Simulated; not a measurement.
# Bands by layer and vacuum level of monolayer T-TiBr2, part 2 of 4

Aim: the bands that angle-resolved photoemission would see on monolayer T-TiBr2, and the vacuum level.

DFT, PBEsol, plane-wave PAW, default files, scalar-relativistic (the session's first sound run).

So far, work function, upper face (eV): step 3 (relaxing the atoms) 3.66.

## (4) Bands by layer (continued)

A(k,E), total, spin dn over k along the path and E. Zero: Fermi level.

Ten even steps from '_' (0.03 eV⁻¹) to '@' (4.72 eV⁻¹), each cell a mean:
```
______________..::..--++##**==::::--______::====--__________
________________..--..__..__..::..__________________________
____________________::--::--::..____________________________
----------::__________..::..__________..--==++++==----------
====------==++**++++**********++==++****==::::::::--------==
____..::::::..........______..::::::..__....::----::..______
**==----::------::______________..--++****++======++********
==++******++====++****++==++******==::________________::====
________..::----======++**++==------::____________..--::____
____________________________________..::----------::________
____________________________________________________________
____________________________________________________________
____________________________________________________________
__________________..--++**++--..____________________________
______________::======..__..==--==--::..____________________
________::--****++##++++**++++##**==++**++==------..________
**++==++****====++--==++++++==--====--==++########@@%%******
++++##%%**------::--..______..--::::--::----------==****++++
::----....--==--..______________..----::..____________::--::
@@**++++++++==--::..__________..::--==++==--------------**@@
__..::::..______..::----------::..____..----::....::----..__
____________________________________________..::::..________
```
Columns: k along the path (Å⁻¹) from 0 to 2.73; rows upwards: E (eV) from -7.7 to 3.49.

A(k,E), top over k along the path and E. Zero: Fermi level.

Ten even steps from '_' (0.01 eV⁻¹) to '@' (3.14 eV⁻¹), each cell a mean:
```
______________..--::--==++==--::--::______..::::..__________
__________________::::__..__..--..__________________________
____________________..------::______________________________
__________..............::::....__............______..______
..__________..............................______________....
________....____........____......__________________________
____________________________________________________________
____________________________________________________________
____________________________________________________________
____________________________________________________________
____________________________________________________________
____________________________________________________________
____________________________________________________________
__________________..--**####==::____________________________
____________..::====++......========--..____________________
______..::==******##++++**++++##**++******========..________
++++++******======::----::----::----::::==****####@@@@**++++
++++****++------::::__________::::::--::::::::::::::==**++++
--==--..::--==--..________________::----..____________::==--
##++++++++--::::::....______....::::::====------------==++##
____....__________..............________::--::::::----::..__
____________________________________________......__________
```
Columns: k along the path (Å⁻¹) from 0 to 2.73; rows upwards: E (eV) from -7.7 to 3.49.

A(k,E), middle over k along the path and E. Zero: Fermi level.

Values in eV⁻¹, 12 rows by 16 columns, each cell a mean:
```
0.09 0.11 0.09 0.07 0.22 0.21 0.23 0.19 0.24 0.15 0.10 0.31 0.53 0.28 0.12 0.09
1.55 1.84 1.56 0.82 0.49 0.81 1.33 1.09 0.71 0.77 1.30 1.99 2.54 2.30 1.90 1.55
3.27 2.56 2.10 2.56 2.82 2.32 1.72 1.96 2.86 3.10 2.81 2.24 1.82 1.97 2.39 3.18
1.99 1.76 2.06 2.03 1.91 1.75 1.90 1.83 1.52 1.88 1.86 1.69 1.69 1.93 2.17 2.01
0.39 0.97 1.26 1.31 1.41 1.77 1.84 1.86 1.53 0.86 0.60 0.61 0.61 0.62 0.70 0.46
0.04 0.05 0.05 0.06 0.07 0.07 0.08 0.08 0.08 0.13 0.37 0.52 0.52 0.31 0.06 0.04
0.02 0.02 0.02 0.03 0.03 0.03 0.04 0.04 0.03 0.03 0.03 0.03 0.03 0.03 0.02 0.02
0.02 0.02 0.03 0.04 0.12 0.18 0.17 0.18 0.15 0.10 0.05 0.03 0.03 0.03 0.02 0.02
0.17 0.28 0.39 0.56 0.60 0.69 0.96 0.81 0.63 0.57 0.62 0.62 0.49 0.37 0.18 0.16
0.81 0.84 0.70 0.42 0.45 0.36 0.10 0.23 0.42 0.38 0.39 0.54 0.71 0.83 0.99 0.84
0.67 0.50 0.59 0.74 0.59 0.40 0.28 0.34 0.51 0.71 0.63 0.30 0.23 0.24 0.34 0.65
0.04 0.06 0.04 0.04 0.07 0.25 0.38 0.32 0.14 0.05 0.07 0.23 0.26 0.25 0.17 0.04
```
Columns: k along the path (Å⁻¹) from 0 to 2.73; rows upwards: E (eV) from -7.7 to 3.49.

Peaks of A(k,E) at the labelled points: for each region the eleven nearest the zero at most, each over 6 % of that point's highest, and the highest may be left out; weight and spread sum the levels within three half widths or 0.3 eV, so near peaks share levels. Peaks of the spectral function, the first 40 of 81 rows:

| point | weight on | E (eV) | A (1/eV) | weight near the peak | rms spread of levels (eV) |
| --- | --- | --- | --- | --- | --- |
| K | total | -6.34 | 13.91 | 6 | 0.098 |
| K | total | -5.44 | 6.686 | 2 | 0.05 |
| K | total | -5.1 | 11.49 | 4 | 0.055 |
| K | total | -5.02 | 11.33 | 4 | 0.055 |
| K | total | -0.02 | 11.28 | 3 | 0.021 |
| K | total | 1.1 | 11.88 | 3 | 0.018 |
| K | total | 1.46 | 8.717 | 2 | 0 |
| K | total | 2 | 8.151 | 2 | 0 |
| K | top | -6.32 | 4.44 | 1.927 | 0.098 |
| K | top | -5.44 | 2.496 | 0.776 | 0.05 |
| K | top | -5.1 | 3.189 | 1.098 | 0.055 |
| K | top | -5.02 | 3.148 | 1.098 | 0.055 |
| K | top | -0.02 | 0.599 | 0.156 | 0.019 |
| K | top | 1.1 | 0.693 | 0.171 | 0.016 |
| K | top | 1.46 | 0.716 | 0.167 | 0 |
| K | top | 2 | 0.684 | 0.168 | 0 |
| K | middle | -6.34 | 1.704 | 0.699 | 0.093 |
| K | middle | -5.1 | 2.34 | 0.831 | 0.055 |
| K | middle | -5.04 | 2.281 | 0.831 | 0.055 |
| K | middle | -0.02 | 8.275 | 2.199 | 0.021 |
| K | middle | 1.1 | 8.547 | 2.164 | 0.017 |
| K | middle | 1.46 | 5.854 | 1.337 | 0 |
| K | middle | 2 | 5.406 | 1.326 | 0 |
| Γ | total | -3.4 | 15.47 | 4 | 0.016 |
| Γ | total | -0.62 | 9.274 | 3 | 0.056 |
| Γ | total | 0.52 | 11.78 | 3 | 0.015 |
| Γ | total | 1.28 | 8.403 | 2 | 0 |
| Γ | total | 1.78 | 8.721 | 3 | 0.125 |
| Γ | total | 2.04 | 5.303 | 4 | 0.205 |
| Γ | total | 2.26 | 4.847 | 2 | 0.112 |
| Γ | total | 3.12 | 5.639 | 2 | 0.067 |
| Γ | total | 3.22 | 6 | 3 | 0.154 |
| Γ | top | -3.4 | 5.907 | 1.532 | 0.016 |
| Γ | top | -0.52 | 0.577 | 0.19 | 0.058 |
| Γ | top | 0.5 | 0.821 | 0.206 | 0.015 |
| Γ | top | 1.28 | 1.236 | 0.293 | 0 |
| Γ | top | 1.78 | 1.286 | 0.614 | 0.132 |
| Γ | top | 2.04 | 1.643 | 0.967 | 0.195 |
| Γ | top | 2.26 | 1.633 | 0.695 | 0.112 |
| Γ | top | 3.12 | 2.021 | 0.76 | 0.067 |

The DOS has structure finer than the step of the table below, so its rows give means over 0.5 eV, whole bins alone (the curve runs from -19.4 to 3.23 eV). Peaks (eV: height): total -16.88: 9.73, -6.38: 5.20, -4.97: 6.40, 1.52: 5.32; Br 4p -6.38: 4.50, -4.97: 5.51, 1.82: 0.731; Ti 3d -4.78: 0.846, 0.33: 3.62, 1.52: 4.48; Ti 4s -17.38: 0.337, -6.58: 0.353, 2.92: 0.125; Ti 4p* -6.38: 0.0875, -4.97: 0.0604, 1.52: 0.188, 2.33: 0.126.

* holds the states left over by the projection beside any projected weight of its own. DOS against E, zero at the Fermi level; means over each step; values in states/eV/cell:

| E (eV) | total | Br 4p | Ti 3d | Ti 4s | Ti 4p* | Br 4s |
| --- | --- | --- | --- | --- | --- | --- |
| -18.5 | 0 | 0 | 0 | 0 | 0 | 0 |
| -18.0 | 0.0113 | 2.6e-5 | 0 | 0.00358 | 5.5e-6 | 0.00771 |
| -17.5 | 0.940 | 0.00438 | 0.00181 | 0.239 | 0.00183 | 0.693 |
| -17.0 | 5.75 | 0.0285 | 0.199 | 0.239 | 0.0171 | 5.27 |
| -16.5 | 1.29 | 0.00458 | 0.0573 | 0.0107 | 0.00354 | 1.22 |
| -16.0 | 0 | 0 | 0 | 0 | 0 | 0 |
| -15.5 | 0 | 0 | 0 | 0 | 0 | 0 |
| -15.0 | 0 | 0 | 0 | 0 | 0 | 0 |
| -14.5 | 0 | 0 | 0 | 0 | 0 | 0 |
| -14.0 | 0 | 0 | 0 | 0 | 0 | 0 |
| -13.5 | 0 | 0 | 0 | 0 | 0 | 0 |
| -13.0 | 0 | 0 | 0 | 0 | 0 | 0 |
| -12.5 | 0 | 0 | 0 | 0 | 0 | 0 |
| -12.0 | 0 | 0 | 0 | 0 | 0 | 0 |
| -11.5 | 0 | 0 | 0 | 0 | 0 | 0 |
| -11.0 | 0 | 0 | 0 | 0 | 0 | 0 |
| -10.5 | 0 | 0 | 0 | 0 | 0 | 0 |
| -10.0 | 0 | 0 | 0 | 0 | 0 | 0 |
| -9.5 | 0 | 0 | 0 | 0 | 0 | 0 |
| -9.0 | 0 | 0 | 0 | 0 | 0 | 0 |
| -8.5 | 0 | 0 | 0 | 0 | 0 | 0 |
| -8.0 | 0 | 0 | 0 | 0 | 0 | 0 |
| -7.5 | 0.116 | 0.0860 | 0.0112 | 0.0169 | 6.8e-4 | 8.5e-4 |
| -7.0 | 1.55 | 1.18 | 0.128 | 0.201 | 0.0105 | 0.0303 |
| -6.5 | 4.19 | 3.51 | 0.234 | 0.284 | 0.0599 | 0.0989 |
| -6.0 | 1.80 | 1.56 | 0.168 | 0.0335 | 0.0292 | 0.0109 |
| -5.5 | 3.61 | 3.12 | 0.406 | 0.0207 | 0.0451 | 0.0165 |
| -5.0 | 5.93 | 5.08 | 0.729 | 0.0276 | 0.0556 | 0.0401 |
| -4.5 | 4.90 | 4.40 | 0.411 | 0.0140 | 0.0508 | 0.0222 |
| -4.0 | 1.43 | 1.34 | 0.0656 | 0.00301 | 0.0153 | 0.00324 |
| -3.5 | 0.476 | 0.456 | 0.0144 | 9.9e-4 | 0.00383 | 8.7e-4 |
| -3.0 | 0.00589 | 0.00583 | 2.2e-5 | 0 | 4.1e-5 | 0 |
| -2.5 | 0 | 0 | 0 | 0 | 0 | 0 |
| -2.0 | 1.7e-5 | 0 | 1.5e-5 | 0 | 7.2e-7 | 0 |
| -1.5 | 0.203 | 0.0148 | 0.178 | 0.00113 | 0.00844 | 8.4e-4 |
| -1.0 | 0.989 | 0.0802 | 0.868 | 0.00361 | 0.0347 | 0.00259 |
| -0.5 | 1.78 | 0.147 | 1.57 | 0.00282 | 0.0550 | 0.00193 |
| 0.0 | 2.68 | 0.196 | 2.39 | 0.00950 | 0.0791 | 0.00257 |
| 0.5 | 2.85 | 0.158 | 2.60 | 0.0201 | 0.0743 | 0.00182 |
| 1.0 | 3.05 | 0.388 | 2.48 | 0.0100 | 0.130 | 0.0320 |
| 1.5 | 5.02 | 0.635 | 4.11 | 0.0237 | 0.176 | 0.0786 |
| 2.0 | 2.74 | 0.429 | 2.10 | 0.0232 | 0.113 | 0.0789 |
| 2.5 | 0.916 | 0.133 | 0.552 | 0.0749 | 0.0898 | 0.0661 |

Sums over each group's atoms; a table of it gives point samples, which can step over narrow peaks. Table of DOS of the group by E, zero at the Fermi level; values in states/eV:

| E (eV) | layer 1: Br 4p | layer 3: Br 4p | layer 2: Ti 3d | layer 2: Ti 4s | layer 1: Br 4s | layer 3: Br 4s |
| --- | --- | --- | --- | --- | --- | --- |
| -19 | 0 | 0 | 0 | 0 | 0 | 0 |
| -18 | 0 | 0 | 0 | 1.9e-4 | 2.0e-4 | 2.0e-4 |
| -17 | 0.0163 | 0.0163 | 0.220 | 0.254 | 2.90 | 2.90 |
| -16 | 0 | 0 | 0 | 0 | 0 | 0 |
| -15 | 0 | 0 | 0 | 0 | 0 | 0 |
| -14 | 0 | 0 | 0 | 0 | 0 | 0 |
| -13 | 0 | 0 | 0 | 0 | 0 | 0 |
| -12 | 0 | 0 | 0 | 0 | 0 | 0 |
| -11 | 0 | 0 | 0 | 0 | 0 | 0 |
| -10 | 0 | 0 | 0 | 0 | 0 | 0 |
| -9 | 0 | 0 | 0 | 0 | 0 | 0 |
| -8 | 0 | 0 | 0 | 0 | 0 | 0 |
| -7 | 0.581 | 0.581 | 0.130 | 0.202 | 0.0138 | 0.0138 |
| -6 | 0.655 | 0.655 | 0.150 | 0.0229 | 0.00302 | 0.00302 |
| -5 | 2.60 | 2.60 | 0.740 | 0.0283 | 0.0211 | 0.0211 |
| -4 | 0.562 | 0.562 | 0.0615 | 0.00206 | 0.00109 | 0.00109 |
| -3 | 5.9e-4 | 5.9e-4 | 0 | 0 | 0 | 0 |
| -2 | 0 | 0 | 0 | 0 | 0 | 0 |
| -1 | 0.0376 | 0.0376 | 0.811 | 0.00370 | 0.00128 | 0.00128 |
| 0 | 0.0984 | 0.0984 | 2.32 | 0.00864 | 0.00129 | 0.00129 |
| 1 | 0.193 | 0.193 | 2.49 | 0.0107 | 0.0175 | 0.0175 |
| 2 | 0.198 | 0.198 | 1.91 | 0.0161 | 0.0330 | 0.0330 |
| 3 | 0.0149 | 0.0149 | 0.0118 | 0.102 | 0.0171 | 0.0171 |

This run's widths, added to any smearing of the DOS itself: Gaussian 0.3 eV, Lorentzian 0.1 eV plus 0.05 an eV of depth. Table of intensity by binding energy, zero at the Fermi level; values in % of the maximum within 13 eV:

| binding energy (eV) | 21.2 eV | 40.8 eV | 1486.7 eV | 2984.3 eV | 5950 eV |
| --- | --- | --- | --- | --- | --- |
| -1 | 0.729 | 1.29 | 0.495 | 0.485 | 0.512 |
| 0 | 21.5 | 59.5 | 5.28 | 3.59 | 3.09 |
| 1 | 17.9 | 48.9 | 4.74 | 3.38 | 3.01 |
| 2 | 2.03 | 2.51 | 1.69 | 1.68 | 1.72 |
| 3 | 4.43 | 2.74 | 4.57 | 4.60 | 4.65 |
| 4 | 35.7 | 18.4 | 37.4 | 37.5 | 37.5 |
| 5 | 97.3 | 63.7 | 97.3 | 97.3 | 97.4 |
| 6 | 45.4 | 26.9 | 47.2 | 47.5 | 47.9 |
| 7 | 27.9 | 16.2 | 30.3 | 30.8 | 31.7 |
| 8 | 3.47 | 2.09 | 3.87 | 3.98 | 4.19 |
| 9 | 1.34 | 0.847 | 1.66 | 1.77 | 1.97 |
| 10 | 0.746 | 0.506 | 1.12 | 1.25 | 1.50 |
| 11 | 0.482 | 0.366 | 0.969 | 1.14 | 1.48 |
| 12 | - | 0.309 | 1.03 | 1.28 | 1.76 |
| 13 | - | 0.310 | 1.33 | 1.72 | 2.46 |
| 14 | - | 0.395 | 2.12 | 2.82 | 4.14 |
| 15 | - | 0.719 | 4.51 | 6.10 | 9.10 |
| 16 | - | 2.52 | 16.9 | 23.1 | 34.7 |
| 17 | - | 8.62 | 61.6 | 84.0 | 126 |
| 18 | - | 1.86 | 14.4 | 19.5 | 29.3 |
| 19 | - | 0.569 | 4.02 | 5.46 | 8.18 |

Maxima picked by a test of local sharpness, so broad peaks and shoulders can be missing; peaks within 0.45 eV of a curve's cut are left out. Valence peaks, by row:

| photon energy (eV) | binding energy (eV) | height (% of the maximum within 13 eV) | main shell | its share (%) |
| --- | --- | --- | --- | --- |
| 21.2 | 6.4 | 57.32 | Br 4p | 92.83 |
| 21.2 | 4.85 | 100 | Br 4p | 88.56 |
| 21.2 | 0.25 | 36.01 | Ti 3d | 89.53 |
| 40.8 | 16.9 | 8.986 | Ti 3d | 52.5 |
| 40.8 | 6.4 | 30.79 | Br 4p | 58.74 |
| 40.8 | 4.9 | 65.27 | Ti 3d | 53.82 |
| 40.8 | 0.25 | 100 | Ti 3d | 98.68 |
| 1487 | 16.9 | 63.2 | Br 4s | 98.19 |
| 1487 | 6.4 | 61.89 | Br 4p | 94.39 |
| 1487 | 4.85 | 100 | Br 4p | 97.24 |
| 1487 | 0.3 | 8.705 | Ti 3d | 49.85 |
| 2984 | 16.9 | 86.24 | Br 4s | 98.71 |
| 2984 | 6.4 | 62.79 | Br 4p | 93.66 |
| 2984 | 4.85 | 100 | Br 4p | 97.88 |
| 2984 | 0.3 | 5.86 | Br 4p | 70.93 |
| 5950 | 16.9 | 129.8 | Br 4s | 99.04 |
| 5950 | 6.4 | 64.06 | Br 4p | 91.41 |
| 5950 | 4.85 | 100 | Br 4p | 97.47 |
| 5950 | 0.3 | 4.978 | Br 4p | 83.15 |

From the Fermi level. Table of planar mean, electrostatic potential by z:

| z (Å) | planar mean, electrostatic potential (eV) |
| --- | --- |
| 0.0 | 3.59 |
| 0.5 | 3.59 |
| 1.0 | 3.59 |
| 1.5 | 3.59 |
| 2.0 | 3.59 |
| 2.5 | 3.59 |
| 3.0 | 3.59 |
| 3.5 | 3.59 |
| 4.0 | 3.59 |
| 4.5 | 3.58 |
| 5.0 | 3.57 |
| 5.5 | 3.51 |
| 6.0 | 3.25 |
| 6.5 | 1.89 |
| 7.0 | -5.02 |
| 7.5 | -11.9 |
| 8.0 | -9.06 |
| 8.5 | -6.01 |
| 9.0 | -8.73 |
| 9.5 | -7.67 |
| 10.0 | -6.20 |
| 10.5 | -11.7 |
| 11.0 | -9.54 |
| 11.5 | -0.273 |
| 12.0 | 2.83 |
| 12.5 | 3.43 |
| 13.0 | 3.55 |
| 13.5 | 3.58 |
| 14.0 | 3.58 |
| 14.5 | 3.59 |
| 15.0 | 3.59 |
| 15.5 | 3.59 |
| 16.0 | 3.59 |
| 16.5 | 3.59 |
| 17.0 | 3.59 |
| 17.5 | 3.59 |
| 18.0 | 3.59 |

The intensity has structure finer than the step of the table below, so its rows give means over 1 eV, whole bins alone (the curve runs from -19.4 to 1.43 eV). Peaks (eV: height): Br K-beta valence -5.1: 100.0; Br K-beta valence, E along x -5.1: 96.8; Br K-beta valence, E along y -5.1: 96.8; Br K-beta valence, E along z -5.2: 106; Br L3-N1 -16.9: 99.8.

Shapes are the site's partial DOS without matrix elements, which overweights lines from ligand s bands. The intensity by emission energy less the core level's binding energy, zero at the Fermi level; means over each step; values in % of the unpolarised maximum:

| emission energy less the core level's binding energy (eV) | Br K-beta valence | Br K-beta valence, E along x | Br K-beta valence, E along y | Br K-beta valence, E along z | Br L3-N1 | Ti L-alpha |
| --- | --- | --- | --- | --- | --- | --- |
| -18 | 1.73 | 1.72 | 1.72 | 1.75 | 52.6 | 1.33 |
| -17 | 2.06 | 2.05 | 2.05 | 2.08 | 93.6 | 4.26 |
| -16 | 2.39 | 2.38 | 2.38 | 2.40 | 59.0 | 2.09 |
| -15 | 2.82 | 2.82 | 2.82 | 2.83 | 23.3 | 0.586 |
| -14 | 3.46 | 3.46 | 3.46 | 3.45 | 11.0 | 0.320 |
| -13 | 4.40 | 4.41 | 4.41 | 4.38 | 6.33 | 0.258 |
| -12 | 5.82 | 5.84 | 5.84 | 5.77 | 4.10 | 0.262 |
| -11 | 8.07 | 8.13 | 8.13 | 7.96 | 2.90 | 0.313 |
| -10 | 12.0 | 12.1 | 12.1 | 11.7 | 2.22 | 0.430 |
| -9 | 19.4 | 19.7 | 19.7 | 18.7 | 1.88 | 0.711 |
| -8 | 34.5 | 35.2 | 35.2 | 33.2 | 2.01 | 1.89 |
| -7 | 60.9 | 61.4 | 61.4 | 59.9 | 3.18 | 8.96 |
| -6 | 87.7 | 85.9 | 85.9 | 91.3 | 3.26 | 18.4 |
| -5 | 98.0 | 95.1 | 95.1 | 104 | 2.57 | 34.0 |
| -4 | 75.7 | 75.6 | 75.6 | 76.0 | 1.58 | 12.4 |
| -3 | 43.1 | 43.9 | 43.9 | 41.4 | 0.882 | 2.97 |
| -2 | 24.0 | 24.3 | 24.3 | 23.5 | 0.657 | 7.05 |
| -1 | 15.6 | 15.4 | 15.4 | 15.8 | 0.599 | 58.7 |
| 0 | 10.9 | 10.6 | 10.6 | 11.2 | 0.492 | 61.5 |

Window up to 3.2 eV. Shell moments, by row:

| element | shell | occupied states an atom | centre of occupied part (eV) | rms width of occupied part (eV) | centre up to the window's top (eV) | rms width up to the window's top (eV) |
| --- | --- | --- | --- | --- | --- | --- |
| Br | 4s | 1.853 | -16.59 | 1.954 | -15.89 | 4.022 |
| Br | 4p | 5.278 | -5.266 | 1.173 | -4.72 | 2.158 |
| Ti | 4s | 0.5521 | -11.23 | 5.437 | -8.708 | 7.199 |
| Ti | 4p* | 0.2152 | -4.479 | 3.753 | -0.3753 | 3.789 |
| Ti | 3d | 3.026 | -2.951 | 3.751 | -0.1199 | 2.893 |

Shapes are the site's partial DOS without matrix elements, which overweights lines from ligand s bands. Emission peaks, by row:

| line | energy (eV) | height (%) |
| --- | --- | --- |
| Br K-beta valence | -5.1 | 100 |
| Br K-beta valence, E along x | -5.1 | 96.78 |
| Br K-beta valence, E along y | -5.1 | 96.78 |
| Br K-beta valence, E along z | -5.15 | 106.5 |
| Br L3-N1 | -16.9 | 100 |
| Ti L-alpha | -16.85 | 5.035 |
| Ti L-alpha | -4.95 | 38.2 |
| Ti L-alpha | -0.35 | 100 |

The spectra weight each projected shell by its atomic cross section (Dirac–Hartree–Slater) and angular factor, for unpolarised light with the analyser at 45° from the beam. Broadening, on top of any smearing of the DOS itself: a Gaussian of 0.3 eV and a Lorentzian of 0.1 eV plus 0.05 times the binding energy (full widths), Fermi edge at 77 K. Each atom is damped by exp[−depth/(λ cos θ)], θ = 60° from the normal, λ from the universal curve. Curves are cut 10 eV under the photon energy, above any shell that the free atom's threshold puts out of reach, or at the lower edge of the window: 11.2 eV at 21.2 eV, 19.4 eV at 40.8 eV, 19.4 eV at 1486.7 eV, 19.4 eV at 2984.3 eV and 19.4 eV at 5950 eV. A star in tables and legends marks shells that hold the states left over by the projection (0.9 % of the filled ones), a stand-in for orbitals that the files don't project on. Dipole terms alone, which is rough above 3 keV; no background, satellites or final-state effects.

The run (SCF, states at listed k-points, fields at the nuclei and DOS, PBEsol, spin-polarised, TiBr2, 3 atoms, k-mesh 12×12×1, cutoff 420 eV) took 29 s on 2 threads of Intel Xeon 6975P-C (Granite Rapids), shared host.

[end of part 2 of 4]

[Logs are printed without paths, hosts, clocks, repeated set-up lines and the standing remarks that a program may print on its own settings, such as how far it seeks lower states.]

[Hosts, paths, dates, database ids (printed as entryN), source tags and the programs' standing remarks are cut or masked in the printed files.]

[Maps of the electrostatic potential energy from the program leave out the sawtooth potential of an applied field or a dipole correction, so their vacuum need not be flat; work functions include it.]
